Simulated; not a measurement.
# Charge state −2 of V_Si in SiC (F-43m), part 2 of 2

Aim: the structure, spin and electronic states of V_Si in SiC (F-43m) with charge −2. The model is a cell of 64 host atoms with 1 Si taken out.

Plane-wave PAW DFT, r2SCAN; relaxation and single points of a defect supercell at fixed charge in a uniform background.

So far: Set-up; Relaxation, r2SCAN.

### Step 3. Single point

Level of this step: plane-wave PAW DFT, r2SCAN; single point of a charged defect supercell on the structure relaxed with r2SCAN; PAW set soft_1.

Defect states can disperse in a cell of this size, so the energy is taken again at a 2×2×2 shifted mesh, on the relaxed structure. This run also reports how far each state near the gap is spread.

The sampling is now a 2×2×2 shifted mesh.

Input file qm2.point/input.yaml:

```yaml
crystal:
  checkpoint: "../qm2.relax.run"
  host: checkpoint
total_charge: -2
basis:
  ecutwfc: 500
  xc_grid: 2
hamiltonian:
  xc: r2scan
  pseudopotentials: { kind: paw, paw: { folder: soft_1 } }
kpoints:
  mp_grid: { grid: [2, 2, 2], shift: [0.5, 0.5, 0.5] }
scf:
  occupations: { method: fermi_dirac, width: 0.01 }
  max_iter: 100
output:
  forces: true
  eigenvalues: true
  charged_corrections:
    epsilon: 7.06
    static_epsilon: 10.43
    defect_position: [0.5, 0.5, 0.5]
  eigenstates: { localisation: true }
  populations: true
  band_densities: [{ bands: [v1, v1] }, { bands: [c1, c1] }]
  write_density: true
  write_potential: true
  volumetric_format: npy
  elf: true
checkpoint:
  read: "../qm2.relax.run"
  write: "../qm2.point.run"
  compress: false
  write_wavefunctions: false
  write_every: 100000
```

On the command line:

```
$ dft run input.yaml --threads 8 --pin off --max-ram 15073MiB --backend cpu --events-out ev --progress --plain --runs-dir out
```

Numbers of over 12 decimals in the logs are rounded to 6 here.

Output:

```text
[...]
crystal.checkpoint: the structure is that of <dir>, a `relax` run, at its step 8: its result, under r2scan at a charge of -2 e; 63 atoms read, 0 with a starting moment; crystal.structure_sha256 for this input is
[...]
Crystal: 63 atoms, lattice volume = 661.501 Å³
Basis set: ecut = 500 eV, 16831 PW (Γ), exchange–correlation on 128×128×128 points (8 copies of the dense FFT grid, shifted against one another)
Bands: 190, of which v1, the nominal top of the filled ones, is band 127 counted from 1 (126 counted from 0)
Symmetry: 1 space group operations
[...]
k-points: 4 of 8 (time reversal used)
[...]
Stability of the state it starts from, as read at its close in the unpolarized treatment: not read negative (Ritz values of 1 − χ₀K, real part plus size of imaginary part, from -20891 to 33954, by its mixing steps under no symmetry)
[...]
SCF iter  18: F=-27855.057443 eV  HF=-27855.057444 eV  |F-HF|=3.49e-8  |Δ(HF+E_count)|=   2.34e-9  Δρ=1.68e-6  dr2=4.33e-8  dr2_τ=1.45e-9  ethr=3.94e-11  ⟨swp⟩=7.0  Hψ=4111  notcnv=0
SCF 1 converged in 18 iterations: F = -27855.057443 eV  dr2 = 4.33e-8
[...]
SCF converged after 18 iterations
Free energy (F): -27855.057443 eV
[...]
Internal energy: -27855.033329 eV  (E = F + TS)
E sigma→0 (E₀):  -27855.045386 eV
Entropy (-TS):   -0.024114 eV (-0.383 meV/atom)
Fermi energy:    10.204869 eV
[...]
--- Forces (eV/Å), atoms counted from 1 ---
  atom   1  Si    -0.06141772    -0.07063215     0.07202813
  atom   2  Si    -0.16376762    -0.01413378     0.01419216
  [... 5 atoms left out ...]
  atom   8  C     -0.08180250     0.05909201    -0.05305611
  [... 3 atoms left out ...]
  atom  12  Si    -0.25518610     0.45548859     0.23100528
  [... 6 atoms left out ...]
  atom  19  Si    -0.27055101    -0.22812306    -0.45517240
  [... 11 atoms left out ...]
  atom  31  C     -0.12740787    -0.11720236     0.14161203
  [... 2 atoms left out ...]
  atom  34  Si     0.45099219    -0.31805036     0.29886345
  [... 7 atoms left out ...]
  atom  42  Si     0.20107112    -0.01597910    -0.00170694
  [... 1 atom left out ...]
  atom  44  Si    -0.03864579     0.16038867    -0.07570211
  [... 1 atom left out ...]
  atom  46  C      0.01420874    -0.02439785     0.04105541
  [... 4 atoms left out ...]
  atom  51  Si     0.00708822    -0.01902941    -0.23550287
  [... 1 atom left out ...]
  atom  53  C     -0.00431874    -0.02499617    -0.00592731
  [... 10 atoms left out ...]
  max |Σ_I F_I| component: 7.68e-3 eV/Å
--- Charged-cell corrections in eV (Makov–Payne, q = -2.000 e, ε = 7.060 of the electrons, 10.430 with the ions) ---
[...]
E_corr1          = +1.328327  (monopole, q²α_M/2εL)
  F Makov-Payne    = n/a  (the rows are of the electrons' constant alone; dft place-levels tells what screens the charge)
[...]
--- Band table (eV) ---
[...]
[... further k-points left out ...]
--- Löwdin populations: 63 sites ---
  site symbol       q [e]
     0     Si      2.9722
     1     Si      2.9722
  [... 5 atoms left out ...]
     7      C      4.9972
  [... 3 atoms left out ...]
    11     Si      2.9584
  [... 6 atoms left out ...]
    18     Si      2.9584
  [... 11 atoms left out ...]
    30      C      4.9031
  [... 2 atoms left out ...]
    33     Si      2.9563
  [... 7 atoms left out ...]
    41     Si      2.9610
  [... 1 atom left out ...]
    43     Si      2.9622
  [... 1 atom left out ...]
    45      C      4.9080
  [... 4 atoms left out ...]
    50     Si      2.9631
  [... 1 atom left out ...]
    52      C      4.9067
  [... 10 atoms left out ...]
  spilling = 0.010808 (of n_electrons = 254.000000)
--- Band densities, each state counted as filled ---
  window                                       electrons  max residual (eV)  cut levels
  bands: [v1, v1]                               2.000000             5.0e-9           0
  bands: [c1, c1]                               2.000000             4.8e-9           0
```

Wall time 71 s (8 threads of Arm Neoverse N1, shared host); peak memory 3.1 GiB.

Under r2SCAN at a 2×2×2 shifted mesh the largest force component on this structure is 0.46 eV/Å, so it isn't at rest in these settings.

States next to the filling edge at the first k-point, on the run's own zero (eigenstates.tsv). The participation number counts the atoms that a state is spread over, of 63; bands count from 0.

| spin | band | energy (eV) | occupation | participation | largest share on | share |
| --- | --- | --- | --- | --- | --- | --- |
| both | 122 | 8.670 | 2.00 | 15.8 | C46 | 0.14 |
| both | 123 | 8.676 | 2.00 | 42.1 | C31 | 0.05 |
| both | 124 | 8.677 | 2.00 | 42.7 | C61 | 0.04 |
| both | 125 | 9.775 | 2.00 | 3.9 | C8 | 0.49 |
| both | 126 | 10.206 | 0.96 | 5.6 | C46 | 0.30 |
| both | 127 | 10.218 | 0.43 | 5.7 | C31 | 0.38 |
| both | 128 | 11.752 | 0.00 | 58.5 | Si2 | 0.03 |
| both | 129 | 11.757 | 0.00 | 58.5 | Si3 | 0.03 |
| both | 130 | 11.839 | 0.00 | 58.6 | Si1 | 0.03 |
| both | 131 | 13.171 | 0.00 | 56.0 | Si3 | 0.03 |
| both | 132 | 13.176 | 0.00 | 56.4 | Si49 | 0.03 |

Löwdin populations of the atoms near the centre, and their excess over far atoms of the same element, which can also hold differences between inequivalent host sites (the log counts sites from 0):

| atom | distance from the centre (Å) | electrons | excess |
| --- | --- | --- | --- |
| C8 | 2.02 | 4.997 | 0.012 |
| C46 | 2.05 | 4.908 | -0.077 |
| C53 | 2.05 | 4.907 | -0.078 |
| C31 | 2.07 | 4.903 | -0.082 |
| Si12 | 3.03 | 2.958 | -0.013 |
| Si19 | 3.04 | 2.958 | -0.013 |
| Si34 | 3.04 | 2.956 | -0.015 |
| Si51 | 3.04 | 2.963 | -0.008 |

Electrostatic potential energy in the ac plane at fractional y = 0.500, through the centre, with atoms of Si within 0.45 Å of it. With pseudopotentials it is smooth inside the atoms' cores, unlike the true potential.

Ten even steps from '0' (-24 eV) to '9' (16 eV), each cell a mean:
```
204789998610204789998610
036888888751036888888751
678888788876678887788876
888864357888888864357888
998730005889998720015889
998612603789998603503789
998610304899998611204789
888751026899999751036888
788876678999999876678887
357888889999999998888864
005889999999999999998730
603789999999999999998602
204789999999999999998610
036888999999999999888751
678887788999999987788876
888864247899999863357888
998730004899998720005889
998612602799998603604789
998720203789998610204889
888852136888888751137888
788887678887788876678887
357888888864357888888864
005889998720005889998730
603789998602603789998602
```
Columns run along a (8.7 Å; values clipped at the 3rd and 97th percentile), rows up along c (8.7 Å). Atoms in or near the plane, at fractional coordinates: Si at (0.00, 0.00), Si at (0.25, 0.25), Si at (0.00, 0.50), Si at (0.25, 0.75), Si at (0.50, 0.00), Si at (0.75, 0.25), Si at (0.75, 0.75).

ELF in the ac plane at fractional y = 0.500, through the centre, with atoms of Si within 0.45 Å of it. It is the smooth field of the valence electrons, not physical close to the nuclei.

Ten even steps from '0' (0.02) to '9' (0.76), each cell a mean:
```
346410003553346410002553
479741125895479741125895
478874357885478874367885
246896489752246896489752
014774367520014774368620
002443534310002433434310
002553346410003653346410
125895379730026895379741
367885479851037985478874
489752246631025753246896
368520012210012220014774
534310000000000000002443
346410001110001100002553
479741135641014541125895
478874368861026874357885
246896489851026996479752
014774358630014774367520
002443534310002433434310
002553346410002553346410
125895479741125885489741
367885478874357885478874
489752246896489752246896
368520014774368520014774
534310002443534310002443
```
Columns run along a (8.7 Å), rows up along c (8.7 Å). Atoms in or near the plane, at fractional coordinates: Si at (0.00, 0.00), Si at (0.25, 0.25), Si at (0.00, 0.50), Si at (0.25, 0.75), Si at (0.50, 0.00), Si at (0.75, 0.25), Si at (0.75, 0.75).

Valence density in the ac plane at fractional y = 0.500, through the centre, with atoms of Si within 0.45 Å of it. It is the smooth field of the valence electrons, not physical close to the nuclei.

Ten even steps from '_' (0.03 e/Å³) to '@' (0.42 e/Å³), each cell a mean:
```
--**%%++::..__..--##%%++--**%%++::..__..--##%%++
##@@@@**==::::--++%%@@%%##@@@@**==::::--++%%@@%%
**##%%%%**++==**##%%%%##**##%%##**++++**##%%%%##
--==**%%@@%%##@@@@##++----==**%%@@%%##@@@@##++--
..::==##@@##++%%@@**--....::==##@@**++%%@@**--..
__..--**##--::++##++::____..--**##--::++##==::__
__..--##%%==--**%%++::____..--**%%==--**%%++::..
::--++%%@@%%**%%%%++::..__..--##@@%%##@@@@**==::
++**##%%%%##******==::..__..--++##****##%%%%**++
##@@@@##++--------::..____..::--------==**%%@@%%
++%%@@**--..........________..........::==##@@**
::++##++::____________________________..--**##--
--**%%++::..____....__________....____..--##%%++
##@@@@**==::::::::::..______..::::::::--++%%@@%%
**##%%%%**++++++++==::..__..::==++++++**##%%%%##
--==**%%@@%%##%%%%++--..__..--**%%%%##@@@@##++--
..::==##@@**==##%%++::..__..--##@@**++%%%%++--..
__..--**##==::==##++::____..--****--::++##==::__
__..--**%%++--**%%++::..__..--##%%====##%%++::..
::--++##@@%%##@@@@**==::::--++%%@@%%##@@@@**==::
++**##%%##****##%%%%**++++**##%%%%****##%%##**++
##@@@@##++----==**%%@@%%##@@@@##++----==**%%@@%%
++%%@@**--....::==##@@**++%%@@**--....::==##@@**
::++##++::____..--**##--::++##++::____..--**##--
```
Columns run along a (8.7 Å), rows up along c (8.7 Å). Atoms in or near the plane, at fractional coordinates: Si at (0.00, 0.00), Si at (0.25, 0.25), Si at (0.00, 0.50), Si at (0.25, 0.75), Si at (0.50, 0.00), Si at (0.75, 0.25), Si at (0.75, 0.75).

From the caveats of place-levels on the r2SCAN run of this state at a 2×2×2 shifted mesh, each cut to its opening words:

- charge −2: it parts from the run at its places by a charge that spreads by about 2 Å along one vector (1.5 Å or more is wide), by its potential at epsilon 7.06, taken for [...]
- charge −2: its alignment with the host at atomic sites is doubtful: the mean over the far sites moves by -0.0586 eV from their farther parts to their nearer, more than [...]
- charge −2: the host's ions (past the first shell or, of a walk that freed a part, those that it held) aren't shown at rest: they stand up to 0.065 Å off their sites, 0.84 [...]

### Step 4. Outcome

* charge: −2
* total moment: none, the run has no spin polarisation
* energy over the lowest state of this charge, uncorrected: 0.48 eV
* energy gained in the first finished relaxation of this state as set up: 3.03 eV, from the randomly displaced start
* largest displacement from the ideal sites: 0.18 Å
* atoms nearest to the centre: C 2.02, C 2.05, C 2.05, C 2.07, Si 3.03, Si 3.04, Si 3.04, Si 3.04, Si 3.04, Si 3.05, Si 3.05, Si 3.05, Si 3.05, Si 3.06 Å
* states at the filling edge: filled in part

In words: At charge −2 the cell relaxes by 3.03 eV from its start (a figure that depends in part on that start) in its first finished relaxation; after the last one (r2SCAN) atoms stand up to 0.18 Å from the ideal sites. place-levels (r2SCAN) holds charge −2 at 2 μB (lowest) and 0 μB (0.50 eV over the lowest), and puts (−1/−2) at 1.88 eV (with band filling) above the valence top, with a gap of 1.69 eV. Another run of this charge, with another spin or start, lies 0.48 eV lower under r2SCAN at a 2×2×2 shifted mesh, so this is not the ground state. The energy fell by 3.026 eV from the randomly displaced start; against the sites as typed, C31 ends farthest off, by 0.18 Å, once the mean shift is taken out. Under r2SCAN at a 2×2×2 shifted mesh, some levels at the filling edge are filled in part, under a smearing of 0.01 eV. What this leaves open: the images are only 8.7 Å apart; r2SCAN makes the gap too small and tends to spread out bound carriers; force components of up to 0.46 eV/Å remain in a run at the final settings.

[Logs are printed without paths, hosts, clocks, repeated set-up lines and the standing remarks that a program may print on its own settings, such as how far it seeks lower states.]

[Hosts, paths, dates, database ids (printed as entryN), source tags and the programs' standing remarks are cut or masked in the printed files.]

[A defect's name tells the site on which it was built; relaxed atoms can leave that site.]

[For some hosts the program warned that the k-mesh of the response run may be too coarse for force constants and the static dielectric constant; such warnings are not shown here.]
